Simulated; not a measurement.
# S_F (−1) in a 72-atom cell of LaOF (P4/nmm), part 2 of 2

Aim: the structure, spin and electronic states of S_F in LaOF (P4/nmm) with charge −1. The model is a cell of 72 host atoms with 1 F taken out and 1 S put in.

Plane-wave PAW DFT, PBEsol; relaxation and single points of a defect supercell at fixed charge in a uniform background.

So far: The starting structure; Relaxing the atoms, PBEsol.

### Step 3. Single point

Level of this step: plane-wave PAW DFT, PBEsol; single point of a charged defect supercell on the structure relaxed with PBEsol.

Defect states can disperse in a cell of this size, so the energy is taken again at a 2×2×2 shifted mesh, on the relaxed structure. This run also reports how far each state near the gap is spread.

The sampling is now a 2×2×2 shifted mesh.

File qm1.point/input.yaml:

```yaml
crystal:
  checkpoint: "../qm1.relax.run"
  host: checkpoint
total_charge: -1
basis:
  ecutwfc: 420
  xc_grid: 2
hamiltonian:
  xc: pbesol
kpoints:
  mp_grid: { grid: [2, 2, 2], shift: [0.5, 0.5, 0.5] }
scf:
  occupations: { method: fermi_dirac, width: 0.01 }
  max_iter: 80
output:
  forces: true
  eigenvalues: true
  charged_corrections:
    epsilon: [3.78, 3.78, 3.33]
    static_epsilon: [17.99, 17.99, 12.96]
    defect_position: [0.666667, 0.666667, 0.5]
  eigenstates: { localisation: true }
  populations: true
  band_densities: [{ bands: [v1, v1] }, { bands: [c1, c1] }]
  write_density: true
  write_potential: true
  volumetric_format: npy
checkpoint:
  read: "../qm1.relax.run"
  write: "../qm1.point.run"
  compress: false
  write_wavefunctions: false
  write_every: 100000
```

The run is started by

```sh
> dft run input.yaml --threads 4 --pin off --max-ram 7536MiB --backend cpu --events-out ev --progress --plain --runs-dir out
```

Numbers of over 12 decimals in the logs are rounded to 6 here.

The program printed:

```text
[...]
crystal.checkpoint: the structure is that of <dir>, a `relax` run, at its step 5: its result, under pbesol at a charge of -1 e; 72 atoms read, 0 with a starting moment; crystal.structure_sha256 for this input is
La: projections on atomic orbitals take those of the free atom [Kr 4d10] 4f0 5s2 5p6 5d1 6s2, of charge +0.00 (hamiltonian.pseudopotentials.projection_atoms); the dataset's partial waves leave at most 1.9e-5 of an orbital's norm unspanned inside its sphere
[...]
Crystal: 72 atoms, lattice volume = 1131.773 Å³
Basis set: ecut = 420 eV, 22109 PW (Γ), exchange–correlation on 128×160×160 points (8 copies of the dense FFT grid, shifted against one another)
Bands: 360, of which v1, the nominal top of the filled ones, is band 288 counted from 1 (287 counted from 0)
Symmetry: 1 space group operations
[...]
k-points: 4 of 8 (time reversal used)
[...]
Stability of the state it starts from, as read at its close in the unpolarized treatment: not read negative (Ritz values of 1 − χ₀K, real part plus size of imaginary part, from 1.1 to 1.5, by its mixing steps under no symmetry)
[...]
iter 1 solved again at ethr=1.23e-8 eV; its pass at ethr=3.10e-3 eV (dr2=7.06e-5 eV) is discarded
[...]
SCF iter   5: F=-180764.694540 eV  HF=-180764.694540 eV  |F-HF|=2.82e-9  |Δ(HF+E_count)|=   1.40e-8  Δρ=2.83e-6  dr2=9.75e-8  ethr=1.74e-11  ⟨swp⟩=22.2  Hψ=11643  notcnv=0
SCF 1 converged in 5 iterations: F = -180764.694540 eV  dr2 = 9.75e-8
[...]
SCF converged after 5 iterations
Free energy (F): -180764.694540 eV
[...]
Internal energy: -180764.694540 eV  (E = F + TS)
E sigma→0 (E₀):  -180764.694540 eV
Fermi energy:    11.012041 eV
[...]
--- Forces (eV/Å), atoms counted from 1 ---
  atom   1  La     0.00085803     0.00203201    -0.00186835
  atom   2  La    -0.00024324    -0.00108354    -0.00465206
  [... 30 atoms left out ...]
  atom  33  F      0.00143985    -0.00063984     0.00290210
  [... 4 atoms left out ...]
  atom  38  La     0.00112949     0.00160222    -0.00342851
  atom  39  La    -0.00304458     0.00303579    -0.00276921
  [... 5 atoms left out ...]
  atom  45  O      0.00093720     0.00053537    -0.00253694
  [... 13 atoms left out ...]
  atom  59  La     0.00000945     0.00395844    -0.00414290
  atom  60  La    -0.00334588    -0.00250056    -0.00420105
  [... 2 atoms left out ...]
  atom  63  O      0.00082833    -0.00174895     0.00266083
  [... 4 atoms left out ...]
  atom  68  F     -0.00143037    -0.00070907     0.00265497
  atom  69  F     -0.00059006    -0.00028996     0.00362010
  [... 2 atoms left out ...]
  atom  72  S      0.00041877     0.00044385     0.00224146
  max |Σ_I F_I| component: 6.31e-5 eV/Å
[...]
F Makov-Payne    = n/a  (the rows are of the electrons' constant alone; dft place-levels tells what screens the charge)
[...]
--- Band table (eV) ---
[...]
[... further k-points left out ...]
--- Löwdin populations: 72 sites ---
  site symbol       q [e]
     0     La     10.0465
     1     La     10.0470
  [... 30 atoms left out ...]
    32      F      7.4179
  [... 4 atoms left out ...]
    37     La     10.1955
    38     La     10.1955
  [... 5 atoms left out ...]
    44      O      6.4892
  [... 13 atoms left out ...]
    58     La     10.1923
    59     La     10.1924
  [... 2 atoms left out ...]
    62      O      6.4872
  [... 4 atoms left out ...]
    67      F      7.4203
    68      F      7.4179
  [... 2 atoms left out ...]
    71      S      6.2010
  spilling = 0.002109 (of n_electrons = 576.000000)
--- Band densities, each state counted as filled ---
  window                                       electrons  max residual (eV)  cut levels
  bands: [v1, v1]                               2.000000             2.7e-9           0
  bands: [c1, c1]                               2.000000             1.8e-4           0
```

The job ended after 2.9 min (4 threads of Arm Neoverse V2, shared host; peak memory 6 GiB).

In the SCF lines HF is the Harris–Foulkes energy and dr2 the Hartree energy of the density residual, in eV; the loop may stop once dr2 is under the threshold and the program's other checks hold. Hψ counts applications of the Hamiltonian.

Under PBEsol at a 2×2×2 shifted mesh the largest force component on this structure is 0.01 eV/Å.

From eigenstates.tsv, first k-point; energies on the run's zero. The participation number counts the atoms that a state is spread over, of 72; bands count from 0.

| spin | band | energy (eV) | occupation | participation | largest share on | share |
| --- | --- | --- | --- | --- | --- | --- |
| both | 282 | 8.149 | 2.00 | 30.1 | O61 | 0.05 |
| both | 283 | 8.195 | 2.00 | 30.5 | O45 | 0.06 |
| both | 284 | 8.205 | 2.00 | 29.8 | O45 | 0.05 |
| both | 285 | 8.831 | 2.00 | 3.1 | S72 | 0.56 |
| both | 286 | 8.854 | 2.00 | 3.1 | S72 | 0.56 |
| both | 287 | 9.026 | 2.00 | 3.3 | S72 | 0.53 |
| both | 288 | 12.999 | 0.00 | 51.0 | La20 | 0.04 |
| both | 289 | 13.003 | 0.00 | 51.2 | La6 | 0.04 |
| both | 290 | 13.104 | 0.00 | 46.0 | La55 | 0.05 |
| both | 291 | 13.111 | 0.00 | 52.2 | La19 | 0.04 |
| both | 292 | 13.115 | 0.00 | 48.3 | La5 | 0.04 |

Under PBEsol at the first k-point of a 2×2×2 shifted mesh, the highest filled state is spread over 3 of 72 atoms, and the lowest empty one, 3.97 eV above it, is spread over 51 of 72 atoms.

Valence electrons by atom (Löwdin), nearest atoms first, with the excess over far atoms of the same element, which can also hold differences between inequivalent host sites (the log counts sites from 0):

| atom | distance from the centre (Å) | electrons | excess |
| --- | --- | --- | --- |
| S72 | 0.00 | 6.201 | - |
| La38 | 2.69 | 10.195 | 0.133 |
| La60 | 2.69 | 10.192 | 0.130 |
| La59 | 2.69 | 10.192 | 0.130 |
| La39 | 2.70 | 10.195 | 0.133 |
| O63 | 3.01 | 6.487 | -0.014 |
| F69 | 3.03 | 7.418 | -0.004 |
| O45 | 3.03 | 6.489 | -0.012 |

Smooth density of the highest filled band in the ac plane at fractional y = 0.667, through the centre, with atoms of La and O and F and S within 0.45 Å of it.

Ten even steps from '0' (0.00 Å⁻³) to '9' (0.41 Å⁻³), each cell a mean:
```
0000000000000000000000000
0000000000000000000000000
0000000000000000000000000
0000000000000000000000000
0000000000000000330000000
0000000000000000330000000
0000000000000001440000000
0000000000000000000000000
0000000000000000000000000
0000000000000012442100000
0000000000000015994100000
0000000000000001221000000
0000000000000013663000000
0000000000000015884100000
0000000000000001221000000
0000000000000000000000000
0000000000000000110000000
0000000000000001540000000
0000000000000000430000000
0000000000000000210000000
0000000000000000000000000
0000000000000000000000000
0000000000000000000000000
0000000000000000000000000
```
Columns run along a (9.0 Å), rows up along c (11.6 Å). Atoms in or near the plane, at fractional coordinates: La at (0.17, 0.14), O at (0.67, 0.24), F at (0.67, 0.00), La at (0.17, 0.64), O at (0.67, 0.76), S at (0.67, 0.50).

Smooth density of the lowest empty band in the ac plane at fractional y = 0.667, through the centre, with atoms of La and O and F and S within 0.45 Å of it.

Values in units of 1e-2 Å⁻³, 13 rows by 16 columns, each cell a mean:
```
0.1 0.1 0.1 0.1 0.1 0.1 0.0 0.1 0.1 0.1 0.1 0.1 0.1 0.1 0.0 0.0
0.2 0.2 0.2 0.2 0.2 0.2 0.1 0.3 0.4 0.1 0.0 0.0 0.2 0.4 0.2 0.1
0.1 0.1 0.3 0.2 0.1 0.1 0.1 0.1 0.1 0.1 0.2 0.1 0.1 0.1 0.1 0.1
0.0 0.1 0.8 0.5 0.1 0.0 0.0 0.1 0.1 0.0 0.1 0.1 0.0 0.1 0.0 0.0
0.2 0.5 2.2 1.6 0.3 0.1 0.1 0.1 0.1 0.1 0.0 0.0 0.1 0.1 0.1 0.1
0.1 0.2 0.5 0.4 0.2 0.1 0.1 0.1 0.1 0.1 0.0 0.0 0.1 0.1 0.1 0.1
0.0 0.0 0.0 0.0 0.0 0.0 0.0 0.0 0.0 0.1 0.1 0.1 0.1 0.0 0.0 0.0
0.1 0.1 0.1 0.1 0.1 0.1 0.0 0.1 0.2 0.1 0.0 0.1 0.1 0.2 0.1 0.0
0.1 0.1 0.2 0.2 0.1 0.1 0.1 0.2 0.3 0.1 0.0 0.0 0.1 0.3 0.2 0.1
0.0 0.1 0.3 0.2 0.0 0.0 0.1 0.0 0.0 0.1 0.3 0.3 0.1 0.0 0.0 0.1
0.1 0.3 1.8 1.2 0.2 0.1 0.1 0.1 0.1 0.1 0.1 0.1 0.1 0.1 0.1 0.1
0.3 0.7 2.2 1.7 0.5 0.2 0.2 0.2 0.2 0.1 0.0 0.0 0.2 0.2 0.2 0.2
0.0 0.1 0.2 0.1 0.1 0.0 0.0 0.1 0.1 0.0 0.3 0.2 0.0 0.1 0.1 0.0
```
Columns run along a (9.0 Å), rows up along c (11.6 Å). Atoms in or near the plane, at fractional coordinates: La at (0.17, 0.14), O at (0.67, 0.24), F at (0.67, 0.00), La at (0.17, 0.64), O at (0.67, 0.76), S at (0.67, 0.50).

Valence density in the ac plane at fractional y = 0.667, through the centre, with atoms of La and O and F and S within 0.45 Å of it. It is the smooth field of the valence electrons, not physical close to the nuclei.

Values in units of 1e0 e/Å³, 13 rows by 16 columns, each cell a mean:
```
0.1 0.0 0.0 0.0 0.1 0.2 0.3 0.2 0.2 0.6 3.4 2.3 0.3 0.2 0.2 0.3
0.1 0.0 0.0 0.0 0.0 0.1 0.5 0.9 0.6 0.2 0.2 0.2 0.3 0.8 0.8 0.3
0.2 0.1 0.0 0.1 0.1 0.3 0.4 0.5 0.4 0.8 3.1 2.3 0.5 0.4 0.5 0.4
0.3 0.5 0.9 0.8 0.4 0.3 0.3 0.1 0.1 0.7 3.1 2.3 0.4 0.1 0.2 0.3
0.2 1.3 1.5 1.6 0.9 0.1 0.1 0.0 0.0 0.1 0.2 0.2 0.1 0.0 0.0 0.1
0.2 0.6 1.1 1.0 0.4 0.1 0.1 0.0 0.1 0.4 0.8 0.7 0.3 0.1 0.0 0.1
0.2 0.1 0.1 0.1 0.1 0.3 0.2 0.1 0.2 0.9 0.8 0.9 0.6 0.2 0.1 0.2
0.1 0.0 0.0 0.0 0.0 0.1 0.3 0.4 0.3 0.4 0.6 0.5 0.3 0.4 0.4 0.2
0.1 0.0 0.0 0.0 0.1 0.2 0.5 0.8 0.5 0.2 0.3 0.3 0.3 0.7 0.8 0.4
0.3 0.2 0.2 0.2 0.2 0.4 0.5 0.3 0.2 0.9 4.2 3.1 0.5 0.2 0.3 0.5
0.3 0.9 1.5 1.4 0.7 0.2 0.2 0.1 0.1 0.5 2.0 1.5 0.3 0.1 0.1 0.2
0.2 1.1 1.5 1.5 0.8 0.1 0.1 0.0 0.0 0.1 0.2 0.2 0.1 0.0 0.0 0.1
0.2 0.2 0.4 0.3 0.2 0.2 0.2 0.1 0.1 0.8 5.3 3.7 0.3 0.1 0.1 0.3
```
Columns run along a (9.0 Å), rows up along c (11.6 Å). Atoms in or near the plane, at fractional coordinates: La at (0.17, 0.14), O at (0.67, 0.24), F at (0.67, 0.00), La at (0.17, 0.64), O at (0.67, 0.76), S at (0.67, 0.50).

From the caveats of place-levels on the PBEsol run of this state at a 2×2×2 shifted mesh, each cut to its opening words:

- charge −1: it parts from the run at its places by a charge that spreads by about 2.8 Å along one vector (2 Å or more is wide), by the spins about the atoms, where the [...]
- charge −1: its displacements don't fall off away from the defect: farther atoms stand 0.027 Å off the host's places

### Step 4. Results

```
charge                                                                 : −1
total moment                                                           : none, the run has no spin polarisation
energy gained in the first finished relaxation of this state as set up : 1.54 eV, from the randomly displaced start
largest displacement from the ideal sites                              : 0.20 Å
neighbours of S72                                                      : La 2.69, La 2.69, La 2.69, La 2.69, O 3.01, O 3.02, F 3.03, F 3.03, F 3.06, F 3.06 Å
move of S72 off its site                                               : 0.00 Å
highest filled state at the first k-point                              : spread over 3 of 72 atoms
lowest empty state at the first k-point                                : 3.97 eV above it, spread over 51 of 72 atoms
```

At charge −1 the cell relaxes by 1.54 eV from its start (a figure that depends in part on that start) in its first finished relaxation; after the last one (PBEsol) atoms stand up to 0.20 Å from the ideal sites; at the first k-point the highest filled state is spread over 3 of 72 atoms and the lowest empty one lies 3.97 eV above it. place-levels (PBEsol) holds charge −1 at 0 μB, and puts (0/−1) at 0.81 eV above the valence top, with a gap of 4.61 eV. The energy fell by 1.541 eV from the randomly displaced start; against the sites as typed, F67 ends farthest off, by 0.20 Å, once the mean shift is taken out. Against a neutral run at the same places, place-levels reads the difference in charge as wide (2.79 Å where it is widest against the cell, wide from 2.00 Å); the carrier so read can be that of either run. Limits: PBEsol makes the gap too small and tends to spread out bound carriers; spin–orbit coupling, which can matter with heavy atoms, is left out.

[Logs are printed without paths, hosts, clocks, repeated set-up lines and the standing remarks that a program may print on its own settings, such as how far it seeks lower states.]

[Hosts, paths, dates, database ids (printed as entryN), source tags and the programs' standing remarks are cut or masked in the printed files.]

[A defect's name tells the site on which it was built; relaxed atoms can leave that site.]

[For some hosts the program warned that the k-mesh of the response run may be too coarse for force constants and the static dielectric constant; such warnings are not shown here.]
